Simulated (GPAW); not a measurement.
## Energy-loss spectra of MgO (Periclase) at finite momentum

Wanted: the plasmon energy of MgO (Periclase) and how it moves with q. The cell comes from an older database entry, whose edges can differ from later determinations, mostly by under a per cent.

Program: GPAW 26.7.0. Level of theory: DFT, PBE, plane-wave PAW (GPAW data sets), scalar-relativistic, RPA, finite momentum transfer. Results are calculated unless marked as measured.

The database entry behind the starting cell differs from later determinations by our own check (about 0.1 % long), so it need not match the best structure at ambient conditions.

**1. Set-up**

The structure is cubic, space group Fm-3m (No. 225). Conventional cell: a = 4.217 Å, b = 4.217 Å, c = 4.217 Å, α = 90.00°, β = 90.00°, γ = 90.00°. Nearest to Mg lie 6 O at 2.11 Å. Nearest to O lie 6 Mg at 2.11 Å. Farther neighbours and most contacts between anions are not listed.

As a file:

```xyz
2
Lattice="0.0000 2.1085 2.1085 2.1085 0.0000 2.1085 2.1085 2.1085 0.0000" Properties=species:S:1:pos:R:3 pbc="T T T"
Mg    0.0000    0.0000    0.0000
O     2.1085    2.1085    2.1085
```

**2. Loss at finite momentum**

The inverse dielectric function at finite momentum is what electrons and inelastic X-rays measure.

eels.py reads:

```python
import numpy as np
from gpaw.response.df import DielectricFunction

df = DielectricFunction('full.gpw', frequencies={'type': 'nonlinear', 'domega0': 0.03, 'omega2': 8},
                        ecut=50,
                        eta=0.15,
                        nbands=20,
                        txt='df.txt')
for i, q_c in enumerate([[0.0714285714, 0.0000000000, 0.0000000000], [0.1428571429, 0.0000000000, 0.0000000000], [0.2142857143, 0.0000000000, 0.0000000000], [0.2857142857, 0.0000000000, 0.0000000000], [0.4285714286, 0.0000000000, 0.0000000000]]):
    df.get_eels_spectrum(xc='RPA', q_c=np.array(q_c), filename=f'eels_{i}.csv')
```

Run with:

```
OMP_NUM_THREADS=1 python eels.py
```

Numbers of over 12 decimals in the logs are rounded to 6 here.

Log:

```text
Using integrator: PointIntegrator
NonLinearFrequencyDescriptor(from 0.000 to 111.860 eV, 550 points)
Nonperiodic BCs:  [False False False]
Using integrator: PointIntegrator
NonLinearFrequencyDescriptor(from 0.000 to 111.860 eV, 550 points)
Nonperiodic BCs:  [False False False]

Calculating chi0 body with:
    Ground state adapter containing:
    Number of spins: 1
    Number of kpoints: 2744
    Number of irreducible kpoints: 104
    Number of completely occupied states: 8
    Number of partially occupied states: 8

    Linear response parametrization:
    q_c: [0.0714285714, 0.0, 0.0]
    Number of frequency points: 550
    Planewave cutoff: 50.0
    Number of bands: 20
    Number of planewaves: 15
    Broadening (eta): 0.15

Integrating chi0 body.

Symmetries of q_c:
    Direct symmetries (Uq -> q): 6
    Indirect symmetries (TUq -> q): 0
In total 6 allowed symmetries.

560 groups of equivalent kpoints. 79.591837% reduction.

Integral kind: spectral function
```

Wall time 20 s (1 thread of Intel Xeon Platinum 8559C (Emerald Rapids), shared host); peak memory 0.2 GiB.

Read-outs, printed or worked out from the files:

| Quantity | Value |
| --- | --- |
| centre of weight of the strongest loss peak in the window | 23.42 eV |

The loss function −Im 1/ε(q,E) has structure finer than the step of the table below, so its rows give means over 2 eV, whole bins alone (the curve runs from 0 to 31.7 eV). Peaks (eV: height): q = 0.18 Å⁻¹ 20.2: 1.35, 24.0: 1.93; q = 0.37 Å⁻¹ 23.9: 1.80; q = 0.55 Å⁻¹ 23.9: 1.63; q = 0.74 Å⁻¹ 15.2: 0.531, 24.0: 1.48; q = 1.11 Å⁻¹ 15.2: 0.540, 24.0: 1.21.

The momentum lies along (-0.58, 0.58, 0.58); shown as far as the bands summed reach, 32 eV. Loss function −Im 1/ε(q,E) against energy loss; means over each step:

```
energy loss (eV)  q = 0.18 Å⁻¹  q = 0.37 Å⁻¹  q = 0.55 Å⁻¹  q = 0.74 Å⁻¹  q = 1.11 Å⁻¹
               2       0.00142       0.00128       0.00111        9.5e-4        6.7e-4
               4       0.00582       0.00387       0.00291       0.00230       0.00150
               6        0.0557        0.0432        0.0261        0.0107       0.00350
               8        0.0964        0.0891        0.0785        0.0632        0.0147
              10         0.177         0.173         0.163         0.142        0.0804
              12         0.311         0.278         0.238         0.207         0.157
              14         0.379         0.382         0.378         0.355         0.235
              16         0.392         0.412         0.431         0.443         0.428
              18         0.451         0.434         0.413         0.391         0.337
              20          1.00         0.937         0.837         0.729         0.577
              22          1.38          1.31          1.22          1.10         0.778
              24          1.78          1.69          1.55          1.38          1.09
              26          1.10          1.08          1.04         0.967         0.792
              28         0.551         0.567         0.592         0.611         0.562
              30         0.417         0.438         0.450         0.455         0.491
```

**3. What came out**

- centre of weight of the strongest loss peak in the window (loss at finite momentum, q = 0.18 per Å): 23.4 eV

What this shows: At q = 0.18 Å⁻¹ the loss function has distinct maxima near 13.2 eV, 20.2 eV and 24.0 eV. Loss at finite momentum: the centre of weight of the main loss peak, taken over the points above half height, moves from 23.4 eV at q = 0.18 Å⁻¹ to 24.2 eV at 1.11 Å⁻¹. Heights and fine structure depend on the k-mesh and the broadening typed. The window ends at 32 eV, and stronger loss can lie above it. Excitons are missing, and the PBE gap sets the onset of loss too low as a rule.

[Machine, clock and banner lines and Python warnings are left out of the logs.]

[Logs are printed without paths, hosts, clocks, repeated set-up lines and the standing remarks that a program may print on its own settings, such as how far it seeks lower states.]

[Hosts, paths, dates, database ids (printed as entryN), source tags and the programs' standing remarks are cut or masked in the printed files.]
